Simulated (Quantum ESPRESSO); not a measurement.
# Bands by layer and vacuum level of monolayer T-CdI2, part 2 of 7

Wanted: the bands by layer, the work function or ionisation potential, and valence spectra of monolayer T-CdI2. Spin–orbit coupling is left out of the bands unless a step names it.

Quantum ESPRESSO 7.5; DFT, PBEsol, plane waves, ultrasoft GBRV pseudopotentials, scalar-relativistic.

So far: Set-up; The crystal that the slab is cut from.

### Step 3. Relaxing the atoms

System of this step: CdI2. The cell holds 3 atoms: 2 I and 1 Cd. Its edges and angles: a = 4.346 Å, b = 4.346 Å, c = 18.444 Å, α = 90.0°, β = 90.0°, γ = 120.0°. It derives from CdI2. How the cell was made: sheets cut from a layered crystal; 1 sheet. Regions: L1, 1 atom (1 I); L2, 1 atom (1 Cd); L3, 1 atom (1 I). Vacuum lies along c.

The cut or typed positions aren't at rest, and spectra shift with geometry, so the relaxation comes first. A dispersion term is on.

The input, relax.in:

```
&control
  calculation = 'relax'
  prefix = 'pes'
  outdir = './tmp'
  pseudo_dir = './pp'
  tprnfor = .true.
  nstep = 45
  forc_conv_thr = 0.00117
/
&system
  ibrav = 0
  nat = 3
  ntyp = 2
  ecutwfc = 40.0
  ecutrho = 200.0
  occupations = 'smearing'
  nbnd = 21
  smearing = 'fd'
  degauss = 0.00147
  vdw_corr = 'dft-d3'
  dftd3_version = 4
/
&electrons
  conv_thr = 1.8e-08
  mixing_beta = 0.3
  electron_maxstep = 120
  mixing_mode = 'local-TF'
/
&ions
/
ATOMIC_SPECIES
I 126.9045 i_pbesol_v1.uspp.F.UPF
Cd 112.4140 cd_pbesol_v1.uspp.F.UPF
CELL_PARAMETERS angstrom
 4.346328461 0.000000000 0.000000000
 -2.173164231 3.764030861 0.000000000
 0.000000000 0.000000000 18.443892901
ATOMIC_POSITIONS crystal
I 0.333333333 0.666666667 0.593361334
Cd 0.000000000 0.000000000 0.499980657
I 0.666666667 0.333333333 0.406638666
K_POINTS automatic
6 6 1 0 0 0
```

The run is started by

```bash
$ OMP_NUM_THREADS=1 mpirun -n 4 pw.x -nk 4 -in relax.in > relax.out
```

The program printed:

```text
[banner, memory and clock lines left out]
Program PWSCF v.7.5 starts

          URL

     Message from routine setup:
     using ibrav=0 with symmetry is DISCOURAGED, use correct ibrav instead

     G-vector sticks info

     bravais-lattice index     =            0
     lattice parameter (alat)  =       8.2134  a.u.
     unit-cell volume          =    2036.2210 (a.u.)^3
     number of atoms/cell      =            3
     number of atomic types    =            2
     number of electrons       =        26.00
     number of Kohn-Sham states=           21
     kinetic-energy cutoff     =      40.0000  Ry
     charge density cutoff     =     200.0000  Ry
     scf convergence threshold =      1.8E-08
     mixing beta               =       0.3000
     number of iterations used =            8  local-TF  mixing
     energy convergence thresh.=      1.0E-04
     force convergence thresh. =      1.2E-03
     Exchange-correlation= SLA  PW   PSX  PSC
                           (   1   4  10   8   0   0   0)
     nstep                     =           45

     celldm(1)=   8.213370  celldm(2)=   0.000000  celldm(3)=   0.000000
     celldm(4)=   0.000000  celldm(5)=   0.000000  celldm(6)=   0.000000

     crystal axes: (cart. coord. in units of alat)
               a(1) = (   1.000000   0.000000   0.000000 )
               a(2) = (  -0.500000   0.866025   0.000000 )
               a(3) = (   0.000000   0.000000   4.243557 )

     reciprocal axes: (cart. coord. in units 2 pi/alat)
               b(1) = (  1.000000  0.577350 -0.000000 )
               b(2) = (  0.000000  1.154701  0.000000 )
               b(3) = (  0.000000 -0.000000  0.235651 )

     PseudoPot. # 1 for I  read from file:
     ./pp/i_pbesol_v1.uspp.F.UPF
     Pseudo is Ultrasoft + core correction, Zval =  7.0
     Generated by new atomic code, or converted to UPF format
     Using radial grid of  893 points,  6 beta functions with:
                l(1) =   0
                l(2) =   0
                l(3) =   1
                l(4) =   1
                l(5) =   2
                l(6) =   2
     Q(r) pseudized with  8 coefficients,  rinner =    1.500   1.500   1.500
                                                       1.500   1.500

     PseudoPot. # 2 for Cd read from file:
     ./pp/cd_pbesol_v1.uspp.F.UPF
     Pseudo is Ultrasoft + core correction, Zval = 12.0
     Generated by new atomic code, or converted to UPF format
     Using radial grid of  889 points,  6 beta functions with:
                l(1) =   0
                l(2) =   0
                l(3) =   1
                l(4) =   1
                l(5) =   2
                l(6) =   2
     Q(r) pseudized with  6 coefficients,  rinner =    1.000   1.000   1.000
                                                       1.000   1.000

     atomic species   valence    mass     pseudopotential
     I                 7.00   126.90450     I ( 1.00)
     Cd               12.00   112.41400     Cd( 1.00)

      6 Sym. Ops. (no inversion) found

   Cartesian axes

     site n.     atom                  positions (alat units)
         1        I      tau(   1) = (  -0.0000000   0.5773503   2.5179627  )
         2        Cd     tau(   2) = (   0.0000000   0.0000000   2.1216965  )
         3        I      tau(   3) = (   0.5000000   0.2886751   1.7255944  )

     DFT-D3 Dispersion Correction (3-body terms):
       Reference C6 values for interpolation:

         atom   Coordination number   C6
         Cd         0.000           936.38
         Cd         1.954           526.90
         I          0.000           703.93
         I          0.997           717.00

       Values used:

         atom   Coordination number  R0_AB[au]  C6      C8
         I          3.069            3.532    717.00  65856.01
         Cd         5.344            3.271    526.90  49267.81
         I          3.069            3.532    717.00  65856.01

         Molecular C6 ( Ry / a.u.^6 ) =      5848.14

     number of k points=     7  Fermi-Dirac smearing, width (Ry)=  0.0015
                       cart. coord. in units 2pi/alat
        k(    1) = (   0.0000000   0.0000000   0.0000000), wk =   0.0555556
        k(    2) = (   0.0000000   0.1924501   0.0000000), wk =   0.3333333
        k(    3) = (   0.0000000   0.3849002   0.0000000), wk =   0.3333333
        k(    4) = (   0.0000000  -0.5773503   0.0000000), wk =   0.1666667
        k(    5) = (   0.1666667   0.2886751   0.0000000), wk =   0.3333333
        k(    6) = (   0.1666667   0.4811252   0.0000000), wk =   0.6666667
        k(    7) = (   0.3333333   0.5773503   0.0000000), wk =   0.1111111

     Dense  grid:    97351 G-vectors     FFT dimensions: (  40,  40, 160)

     Smooth grid:    69729 G-vectors     FFT dimensions: (  36,  36, 144)

     Check: negative core charge=   -0.000002

     Initial potential from superposition of free atoms

     starting charge      25.4998, renormalised to      26.0000

     negative rho (up, down):  2.143E-02 0.000E+00
     Starting wfcs are   17 randomized atomic wfcs +    4 random wfcs

     per-process dynamical memory:    74.4 Mb

     Self-consistent Calculation

     iteration #  1     ecut=    40.00 Ry     beta= 0.30
     Davidson diagonalization with overlap
     ethr =  1.00E-02,  avg # of iterations =  8.9

     Threshold (ethr) on eigenvalues was too large:
     Diagonalizing with lowered threshold

     Davidson diagonalization with overlap
     ethr =  1.03E-04,  avg # of iterations =  5.7

     negative rho (up, down):  2.087E-02 0.000E+00

     total energy              =    -244.90657337 Ry
     estimated scf accuracy    <       0.02946944 Ry

     iteration #  2     ecut=    40.00 Ry     beta= 0.30
     Davidson diagonalization with overlap
     ethr =  1.13E-04,  avg # of iterations =  1.0

     negative rho (up, down):  2.010E-02 0.000E+00

     total energy              =    -244.89843341 Ry
     estimated scf accuracy    <       0.01887002 Ry

     iteration #  3     ecut=    40.00 Ry     beta= 0.30
     Davidson diagonalization with overlap
     ethr =  7.26E-05,  avg # of iterations =  2.0

     negative rho (up, down):  2.061E-02 0.000E+00

     total energy              =    -244.90148018 Ry
     estimated scf accuracy    <       0.00054214 Ry

     iteration #  4     ecut=    40.00 Ry     beta= 0.30
     Davidson diagonalization with overlap
     ethr =  2.09E-06,  avg # of iterations =  8.1

     negative rho (up, down):  2.124E-02 0.000E+00

     total energy              =    -244.90145259 Ry
     estimated scf accuracy    <       0.00022890 Ry

     iteration #  5     ecut=    40.00 Ry     beta= 0.30
[...]
total energy              =    -244.90372118 Ry
     estimated scf accuracy    <          1.7E-09 Ry

     iteration #  9     ecut=    40.00 Ry     beta= 0.30
     Davidson diagonalization with overlap
     ethr =  6.67E-12,  avg # of iterations =  2.0

[...]
End of self-consistent calculation

[...]
k = 0.0000-0.5774 0.0000 (  8698 PWs)   bands (ev):

[...]
k = 0.1667 0.4811 0.0000 (  8703 PWs)   bands (ev):

[...]
k = 0.3333 0.5774 0.0000 (  8676 PWs)   bands (ev):

[...]
4.7924   4.9065   5.4457   5.4539   5.4546

     the Fermi energy is    -1.9016 ev

!    total energy              =    -244.90372119 Ry
     estimated scf accuracy    <          5.7E-10 Ry
     smearing contrib. (-TS)   =       0.00000000 Ry
     internal energy E=F+TS    =    -244.90372119 Ry

     The total energy is F=E-TS. E is the sum of the following terms:
     one-electron contribution =    -510.11544674 Ry
     hartree contribution      =     265.23375590 Ry
     xc contribution           =    -134.78116656 Ry
     ewald contribution        =     134.80284902 Ry
     DFT-D3 Dispersion         =      -0.04371281 Ry

     convergence has been achieved in   9 iterations

[...]
Forces acting on atoms (cartesian axes, Ry/au):

     atom    1 type  1   force =     0.00000000    0.00000000   -0.00113780
     atom    2 type  2   force =     0.00000000    0.00000000   -0.00004386
     atom    3 type  1   force =     0.00000000   -0.00000000    0.00118166

     Total force =     0.001641     Total SCF correction =     0.000028
     Energy error            =      4.0E-04 Ry
     Gradient error          =      1.2E-03 Ry/Bohr

     number of scf cycles    =   6
     number of bfgs steps    =   5

     energy             old  =    -244.9033246247 Ry
     energy             new  =    -244.9037211916 Ry

     CASE: energy            _new < energy            _old

     new trust radius        =       0.0119872781 bohr
     new conv_thr            =       0.0000000002 Ry

ATOMIC_POSITIONS (crystal)
I                0.3333333330        0.6666666670        0.5889355737
Cd              -0.0000000000       -0.0000000000        0.5000018249
I                0.6666666670        0.3333333330        0.4110432584

     XML data file
     NEW-OLD atomic charge density approx. for the potential

     Check: negative core charge=   -0.000002

     negative rho (up, down):  2.121E-02 0.000E+00

     per-process dynamical memory:    80.2 Mb

     Self-consistent Calculation

     iteration #  1     ecut=    40.00 Ry     beta= 0.30
     Davidson diagonalization with overlap
     ethr =  1.00E-06,  avg # of iterations =  3.0

     Threshold (ethr) on eigenvalues was too large:
     Diagonalizing with lowered threshold

     Davidson diagonalization with overlap
     ethr =  5.25E-09,  avg # of iterations =  5.0

     negative rho (up, down):  2.122E-02 0.000E+00

     total energy              =    -244.90373495 Ry
     estimated scf accuracy    <       0.00000154 Ry

     iteration #  2     ecut=    40.00 Ry     beta= 0.30
     Davidson diagonalization with overlap
     ethr =  5.91E-09,  avg # of iterations =  1.0

     negative rho (up, down):  2.122E-02 0.000E+00

     total energy              =    -244.90373460 Ry
     estimated scf accuracy    <       0.00000097 Ry

     iteration #  3     ecut=    40.00 Ry     beta= 0.30
     Davidson diagonalization with overlap
     ethr =  3.72E-09,  avg # of iterations =  2.0

     negative rho (up, down):  2.122E-02 0.000E+00

     total energy              =    -244.90373468 Ry
     estimated scf accuracy    <       0.00000004 Ry

     iteration #  4     ecut=    40.00 Ry     beta= 0.30
     Davidson diagonalization with overlap
     ethr =  1.38E-10,  avg # of iterations =  2.6

     negative rho (up, down):  2.122E-02 0.000E+00

     total energy              =    -244.90373469 Ry
     estimated scf accuracy    <          3.7E-09 Ry

     iteration #  5     ecut=    40.00 Ry     beta= 0.30
     Davidson diagonalization with overlap
     ethr =  1.43E-11,  avg # of iterations =  2.9

     negative rho (up, down):  2.122E-02 0.000E+00

     total energy              =    -244.90373469 Ry
     estimated scf accuracy    <          8.0E-10 Ry

     iteration #  6     ecut=    40.00 Ry     beta= 0.30
     Davidson diagonalization with overlap
     ethr =  3.06E-12,  avg # of iterations =  3.4

     negative rho (up, down):  2.122E-02 0.000E+00

     End of self-consistent calculation

          k = 0.0000 0.0000 0.0000 (  8729 PWs)   bands (ev):

[...]
3.2216   3.2577   3.2577   4.0581   5.1793

          k = 0.0000 0.1925 0.0000 (  8708 PWs)   bands (ev):

[...]
3.3642   3.5126   3.6892   4.5397   4.8524

          k = 0.0000 0.3849 0.0000 (  8684 PWs)   bands (ev):

[...]
4.0332   4.1662   4.3682   4.6766   5.1386

          k = 0.0000-0.5774 0.0000 (  8698 PWs)   bands (ev):

   -14.1190 -14.1029 -10.1651 -10.0840  -9.9796  -9.9431  -9.8357  -6.5699
    -5.5589  -4.2358  -4.1289  -3.1109  -2.9566  -0.2768   2.3139   3.6659
     3.8207   4.1957   5.4172   5.4186   5.6827

          k = 0.1667 0.2887 0.0000 (  8726 PWs)   bands (ev):

   -14.3760 -14.0763 -10.1597 -10.0604 -10.0212  -9.9851  -9.9751  -6.1118
    -4.6934  -4.4576  -3.5815  -3.2949  -3.0415   0.5231   2.9562   3.0706
     3.6062   4.0167   4.3023   4.6791   4.9120

          k = 0.1667 0.4811 0.0000 (  8703 PWs)   bands (ev):

   -14.1545 -14.0693 -10.1229 -10.0555  -9.9865  -9.9570  -9.8912  -6.4623
    -5.3159  -4.6656  -4.1646  -3.3150  -3.0372   0.2488   3.0910   3.5756
     4.0562   4.2630   4.8712   5.4603   5.6649

          k = 0.3333 0.5774 0.0000 (  8676 PWs)   bands (ev):

   -14.0728 -14.0716 -10.0340 -10.0339  -9.9716  -9.9562  -9.9561  -6.4981
    -5.0771  -5.0765  -4.6658  -3.2249  -3.2245   0.4626   3.6045   3.6050
     4.8011   4.8958   5.4482   5.4492   5.4499

     the Fermi energy is    -1.9039 ev

!    total energy              =    -244.90373469 Ry
     estimated scf accuracy    <          1.3E-10 Ry
     smearing contrib. (-TS)   =       0.00000000 Ry
     internal energy E=F+TS    =    -244.90373469 Ry

     The total energy is F=E-TS. E is the sum of the following terms:
     one-electron contribution =    -511.00097243 Ry
     hartree contribution      =     265.67556179 Ry
     xc contribution           =    -134.78527655 Ry
     ewald contribution        =     135.25070865 Ry
     DFT-D3 Dispersion         =      -0.04375616 Ry

     convergence has been achieved in   6 iterations

     negative rho (up, down):  2.122E-02 0.000E+00

     Forces acting on atoms (cartesian axes, Ry/au):

     atom    1 type  1   force =     0.00000000    0.00000000    0.00005643
     atom    2 type  2   force =     0.00000000    0.00000000   -0.00004778
     atom    3 type  1   force =     0.00000000   -0.00000000   -0.00000865

     Total force =     0.000074     Total SCF correction =     0.000010
     SCF correction compared to forces is large: reduce conv_thr to get better values
     Energy error            =      1.4E-05 Ry
     Gradient error          =      5.6E-05 Ry/Bohr

     bfgs converged in   7 scf cycles and   6 bfgs steps
     (criteria: energy <  1.0E-04 Ry, force <  1.2E-03 Ry/Bohr)

     End of BFGS Geometry Optimization

     Final energy             =    -244.9037346941 Ry

     File ./tmp/pes.bfgs deleted, as requested
Begin final coordinates

ATOMIC_POSITIONS (crystal)
I                0.3333333330        0.6666666670        0.5889355737
Cd              -0.0000000000       -0.0000000000        0.5000018249
I                0.6666666670        0.3333333330        0.4110432584
End final coordinates

     XML data file, charge density, pseudopotentials, collected wavefunctions

                                        0.00s GPU  (     453 calls)
```

Run time: 91 s. Hardware: 4 MPI ranks of Arm Neoverse V1, shared host.

Relaxation path:

```
step  energy less that of the first step (eV)  largest force (eV/Å)
   1                                   0.0000                0.3681
   2                                  -0.0053                0.3363
   3                                  -0.0106                0.3011
   4                                  -0.0174                0.2465
   5                                  -0.0250                0.1620
   6                                  -0.0304                0.0304
   7                                  -0.0306                0.0015
```

The atoms that moved most (Å):

```
atom     dx     dy      dz  length
  I1  0.000  0.000  -0.082   0.082
  I3  0.000  0.000   0.081   0.081
```

The relaxed structure:

```xyz
3
Lattice="4.3463 0.0000 0.0000 -2.1732 3.7640 0.0000 0.0000 0.0000 18.4439" Properties=species:S:1:pos:R:3
I     0.0000    2.5094   10.8623
Cd    0.0000    0.0000    9.2220
I     2.1732    1.2547    7.5812
```

This step gave:

* free energy: -3332.0851 eV
* Fermi energy: -1.904 eV
* gap on the k-mesh: 2.562 eV

The relaxation ends 10 meV an atom lower, with a largest force of 0.0015 eV/Å.

(Continued in part 3 of 7.)

[Logs are printed without paths, hosts, clocks, repeated set-up lines and the standing remarks that a program may print on its own settings, such as how far it seeks lower states.]

[Hosts, paths, dates, database ids (printed as entryN), source tags and the programs' standing remarks are cut or masked in the printed files.]

[Maps of the electrostatic potential energy from the unnamed code leave out the sawtooth potential of an applied field or a dipole correction, so their vacuum need not be flat; work functions include it.]
